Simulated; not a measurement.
**Te2Mo: convergence and level of theory in optics**

How far do the settings move the optical read-outs of Te2Mo?

Main program and level: unnamed code; DFT, PBE, plane-wave PAW, default files, scalar-relativistic, independent-particle optical response without local fields.

**What experiment says.**

“Optical Constants of Several Multilayer Transition Metal Dichalcogenides Measured by Spectroscopic Ellipsometry in the 300–1700 nm Range: High Index, Anisotropy, and Hyperbolicity” (2022, pmc:9306003) reports for MoTe2, 2H, by spectroscopic ellipsometry (exfoliated thick multilayer flakes on Si): refractive index (in-plane n at 1550 nm) about 4.84.

### 1. Set-up

Symmetry: P6_3/mmc, No. 194, hexagonal system. Conventional cell: a = 3.518 Å, b = 3.518 Å, c = 13.974 Å, α = 90.00°, β = 90.00°, γ = 120.00°. Nearest to Te lie 3 Mo at 2.72 Å. Mo has 6 Te at 2.72 Å nearest. Farther neighbours and most contacts between anions are not listed.

Structure file:

```cif
data_structure
_symmetry_space_group_name_H-M 'P6_3/mmc'
_symmetry_Int_Tables_number 194
_cell_length_a 3.5182
_cell_length_b 3.5182
_cell_length_c 13.9736
_cell_angle_alpha 90.000
_cell_angle_beta 90.000
_cell_angle_gamma 120.000
_cell_volume 149.79
loop_
_atom_site_label
_atom_site_type_symbol
_atom_site_symmetry_multiplicity
_atom_site_Wyckoff_symbol
_atom_site_fract_x
_atom_site_fract_y
_atom_site_fract_z
_atom_site_occupancy
Te1 Te 4 f 0.66667 0.33333 0.37900 1
Mo1 Mo 2 c 0.66667 0.33333 0.75000 1
```

### 2. Spectrum

The spectrum is a sum over vertical transitions between filled and empty bands at the fixed density, so many empty bands are needed.

input.yaml

```yaml
crystal:
  lattice:
    - [3.5182, 0.0, 0.0]
    - [-1.7591, 3.0468505756, 0.0]
    - [0.0, 0.0, 13.9736]
  atoms:
    - { symbol: Te, position: [0.6666666667, 0.3333333333, 0.379] }
    - { symbol: Te, position: [0.3333333333, 0.6666666667, 0.879] }
    - { symbol: Te, position: [0.6666666667, 0.3333333333, 0.121] }
    - { symbol: Te, position: [0.3333333333, 0.6666666667, 0.621] }
    - { symbol: Mo, position: [0.6666666667, 0.3333333333, 0.75] }
    - { symbol: Mo, position: [0.3333333333, 0.6666666667, 0.25] }
kpoints:
  mp_grid: { grid: [7, 7, 2] }
scf:
  occupations: { method: fixed }
hamiltonian:
  xc: pbe
  pseudopotentials: { kind: paw }
output:
  optics:
    e_range: [0, 20]
    de: 0.05
    sigma: 0.1
    nscf_kmesh: { grid: [9, 9, 2] }
    bands: { spectra_wanted_up_to: 20 }
```

Run with:

```bash
dft run input.yaml --threads 4 --pin off --max-ram 8192MiB --backend cpu --events-out ev --progress --plain --runs-dir out
```

Numbers of over 12 decimals in the logs are rounded to 6 here.

The program printed:

```text
[...]
Crystal: 6 atoms, lattice volume = 149.789 Å³
Basis set: ecut = 420 eV, 2909 PW (Γ)
Bands: 56, of which v1, the nominal top of the filled ones, is band 46 counted from 1 (45 counted from 0)
[...]
Space group: P63/mmc (ITA 194), of the structure as read, at distance tolerance 5.3e-5 Å
k-points: 16 of 98
[...]
preconditioner: auto → Resta (q_TF=auto, 2.515 Å⁻¹)  ε∞=6.9  [insulator: Δε(μ)=0.848 eV  Ē_g=7.481 eV  n_scr=52 (ndim 8)  ℏωp=18.2 eV  f_vac=0.021  ε∞_Penn≈6.9]
[...]
SCF 1 converged in 10 iterations: F = -37833.393575 eV  dr2 = 9.14e-12
[...]
SCF converged after 10 iterations
Free energy (F): -37833.393575 eV
[...]
Fermi energy:    12.477793 eV
[...]
(head of the table of spectra)
# eps_inf(xx yy zz) = 20.974701 20.974701 14.247792
# eps_inf_bands = all
# eps_inf_summed_bands(xx yy zz) = 20.906889 20.906889 14.181090
# eps_inf_completed(xx yy zz) = 20.974701 20.974701 14.247792
# k_sum = mesh_cells
# eps2_relative_error = 0.0007
# eps_inf_relative_error = 0.0037
# f_sum_n_eff(xx yy zz) = 66.537432 66.537432 66.601883 of n_electrons = 92.000000
# f_sum_n_eff_momentum_only(xx yy zz) = 40.457555 40.457555 40.406994
# n_bands = 125
# n_bands_set_by = photon_energy
# valid_up_to_ev = 28.196426
# evaluated_top_ev = 91.850000
# all_electron_strengths = true
# band_completion = completed
# lanczos_steps = 14
# wanted_up_to_ev = 20.000000
# change_inside_cells = 0.0049 (estimated)
```

Elapsed: 3.3 min, on 4 threads of Arm Neoverse V1, shared host; peak memory 2 GiB; 13 min of CPU time.

Numbers from this step:

- electronic dielectric constant ε∞, mean over x, y and z (by symmetry where fewer were run): 18.73
- absorption onset, first axis (α over 10⁴ cm⁻¹, or the direct gap if that lies higher): 1.041 eV
- main peak of Im epsilon, first axis: 2.563 eV
- photocurrent from vertical transitions in a film 500 nm thick on a perfect mirror (two passes), AM1.5G, no front reflection, all carriers collected: 45.81 mA/cm²
- least direct gap on the mesh: 1.041 eV
- bands summed: 125
- spectra valid up to: 28.20 eV
- program's estimate of the k-sum error in Im epsilon: 0.07 %
- electrons in the f-sum: 66.54

The Im ε has structure finer than the step of the table below, so its rows give means over 1 eV, whole bins alone (the curve runs from 0 to 19.1 eV). Peaks (eV: height): E ∥ x or y 1.8: 24.3, 2.5: 25.6, 3.3: 22.6, 8.5: 7.27; E ∥ z 2.0: 12.4, 4.0: 28.3, 4.7: 18.8, 6.3: 12.0.

Im ε against photon energy; means over each step:

```csv
photon energy (eV),E ∥ x or y,E ∥ z
1,4.48,0.374
2,19.8,8.47
3,21.8,10.4
4,17.1,19.8
5,11.1,11.8
6,3.86,9.37
7,3.03,8.79
8,6.13,6.46
9,5.67,6.12
10,3.21,2.73
11,2.31,1.95
12,1.94,2.18
13,1.46,1.38
14,1.06,0.785
15,0.821,0.621
16,0.564,0.484
17,0.437,0.433
18,0.356,0.322
```

### 3. Norm-conserving files

Norm-conserving potentials need a higher cutoff and treat the core region otherwise than PAW, so they check the potentials.

This step: DFT, PBE, plane waves, norm-conserving files, scalar-relativistic, independent-particle optical response without local fields.

Edit input.yaml of step 2 so:

```diff
@@ -18,3 +18,3 @@
   xc: pbe
-  pseudopotentials: { kind: paw }
+  pseudopotentials: { kind: nc }
 output:
```

The program printed:

```text
[...]
Crystal: 6 atoms, lattice volume = 149.789 Å³
Basis set: ecut = 1120 eV, 12821 PW (Γ)
Bands: 56, of which v1, the nominal top of the filled ones, is band 46 counted from 1 (45 counted from 0)
[...]
k-points: 16 of 98
[...]
SCF 1 converged in 10 iterations: F = -15679.191690 eV  dr2 = 5.92e-9
[...]
SCF converged after 10 iterations
Free energy (F): -15679.191690 eV
[...]
Fermi energy:    12.604507 eV
[...]
(head of the table of spectra)
# eps_inf(xx yy zz) = 20.995215 20.995215 14.265510
# eps_inf_bands = all
# eps_inf_summed_bands(xx yy zz) = 20.922878 20.922878 14.194189
# eps_inf_completed(xx yy zz) = 20.995215 20.995215 14.265510
# k_sum = mesh_cells
# eps2_relative_error = 0.0007
# eps_inf_relative_error = 0.0037
# f_sum_n_eff(xx yy zz) = 67.174631 67.174631 67.294400 of n_electrons = 92.000000
# f_sum_n_eff_momentum_only(xx yy zz) = 77.403489 77.403489 77.449392
# n_bands = 127
# n_bands_set_by = photon_energy
# valid_up_to_ev = 28.701858
# evaluated_top_ev = 92.300000
# band_completion = completed
# lanczos_steps = 24
# wanted_up_to_ev = 20.000000
# change_inside_cells = 0.0049 (estimated)
```

Elapsed: 5.8 min, on 4 threads; peak memory 2.6 GiB; 21 min of CPU time.

This step gave:

| Quantity | Value |
| --- | --- |
| electronic dielectric constant ε∞, mean over x, y and z (by symmetry where fewer were run) | 18.75 |
| main peak of Im epsilon, first axis | 2.565 eV |
| photocurrent from vertical transitions in a film 500 nm thick on a perfect mirror (two passes), AM1.5G, no front reflection, all carriers collected | 45.82 mA/cm² |
| bands summed | 127 |
| spectra valid up to | 28.70 eV |
| electrons in the f-sum | 67.17 |

The Im ε, E ∥ x or y has structure finer than the step of the table below, so its rows give means over 1 eV, whole bins alone (the curve runs from 0 to 19.1 eV). Peaks (eV: height): base run 1.8: 24.3, 2.5: 25.6, 3.3: 22.6, 8.5: 7.27; norm-conserving files 1.8: 24.3, 2.5: 25.5, 3.3: 22.7, 8.5: 7.28.

The runs together, line E ∥ x or y. The Im ε, E ∥ x or y by photon energy; means over each step:

```csv
photon energy (eV),base run,norm-conserving files
1,4.48,4.49
2,19.8,19.8
3,21.8,21.8
4,17.1,17.1
5,11.1,11.1
6,3.86,3.87
7,3.03,3.05
8,6.13,6.14
9,5.67,5.68
10,3.21,3.21
11,2.31,2.31
12,1.94,1.95
13,1.46,1.46
14,1.06,1.06
15,0.821,0.821
16,0.564,0.564
17,0.437,0.438
18,0.356,0.357
```

ε∞ hardly moves (18.73 to 18.75), the least direct gap stays at 1.04 eV, the onset stays at 1.04 eV and the main peak hardly moves (2.563 to 2.565 eV), at 1.7 times the base run's time.

### 4. Outcome

```yaml
electronic_dielectric_constant_eps_infinity_mean_over_x_y_and_z_by_symmetry_where_fewer_were_run_independent_particles: 18.7
absorption_onset_first_axis_alpha_over_1e4_cm_minus1_or_the_direct_gap_if_that_lies_higher: 1.04 eV
main_peak_of_im_epsilon_first_axis: 2.56 eV
photocurrent_from_vertical_transitions_in_a_film_500_nm_thick_on_a_perfect_mirror_two_passes_am1p5g_no_front_reflection_all_carriers_collected: 45.8 mA/cm²
```

**Reading.** ε∞ changes by under 1 % in “norm-conserving files”. Absorption passes 10⁴ cm⁻¹ from the direct gap on, 1.04 eV, in the infrared, so it absorbs across the visible. Excitons and phonon-assisted transitions are missing, and so are local fields; PBE gaps are as a rule too small, which pulls the onset down and ε∞ up. In the base run ε includes the program's bounded estimate of what the bands above those summed add. Spin-orbit coupling is left out although heavy atoms are present. Besides steps told in other documents, this task had 1 step that ran out of time; those not told in a step above aren't shown.

Computed beside measured:

| quantity | measured | PBE, no local fields | PBE norm-conserving, no local fields |
| --- | --- | --- | --- |
| refractive index (at 1550 nm) | 4.84 | 4.94 (+2.0 %) | 4.94 (+2.1 %) |

Measured values from pmc:9306003 (2022).

How well it matches: The refractive index is off by +2.0 % at PBE, no local fields: good agreement. No cell relaxation is part of this session.

[Logs are printed without paths, hosts, clocks, repeated set-up lines and the standing remarks that a program may print on its own settings, such as how far it seeks lower states.]

[Hosts, paths, dates, database ids (printed as entryN), source tags and the programs' standing remarks are cut or masked in the printed files.]
